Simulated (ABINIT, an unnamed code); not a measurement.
An input for ABINIT 10.8.3.22 (patched build) (CsCaH3 (Pm-3m)):

```
acell 3*1.0 Angstrom
rprim 
  4.621186000000 0.000000000000 0.000000000000
  0.000000000000 4.621186000000 0.000000000000
  0.000000000000 0.000000000000 4.621186000000
ntypat 3
znucl 55 20 1
natom 5
typat 1 2 3 3 3
xred 
  0.000000000000 0.000000000000 0.000000000000
  0.500000000000 0.500000000000 0.500000000000
  0.500000000000 0.000000000000 0.500000000000
  0.000000000000 0.500000000000 0.500000000000
  0.500000000000 0.500000000000 0.000000000000
pp_dirpath "pseudos"
pseudos "Cs.upf, Ca.upf, H.upf"
ecut 31
ngkpt 2 2 2
nshiftk 1
shiftk 0 0 0
kptopt 1
chksymbreak 0
istwfk *1
occopt 1
irdwfk 1
optdriver 3
nband 76
ecuteps 4.2
inclvkb 2
awtr 1
symchi 1
indata_prefix "in"
outdata_prefix "out"
tmpdata_prefix "tmp"
```

```sh
abinit run.abi > log
```

Question: Estimate wall time and host memory on 1 MPI rank of Arm Neoverse V1, shared host.

It took 17 s; on shared hardware allow 8.6 s to 34 s. Peak host memory was 0.27 GiB.

[Paths, hosts, dates, memory and timing lines, banners, echoed tables and standing remarks are left out of the program output.]

[Logs are printed without paths, hosts, clocks, repeated set-up lines and the standing remarks that a program may print on its own settings, such as how far it seeks lower states.]

[Runs of the session that timed out or met a known fault of the program may be left out.]

[Hosts, paths, dates, database ids (printed as entryN), source tags and the programs' standing remarks are cut or masked in the printed files.]

[G0W0 gaps are taken among the corrected bands and points alone; a level outside them can change the order at an edge.]

[Where the unnamed code stands beside ABINIT at settings called matched, ABINIT's density can come from a denser mesh and the files from another edition; pairs whose starting gaps differed by over 0.03 eV were left out, so agreement reads better than it is.]
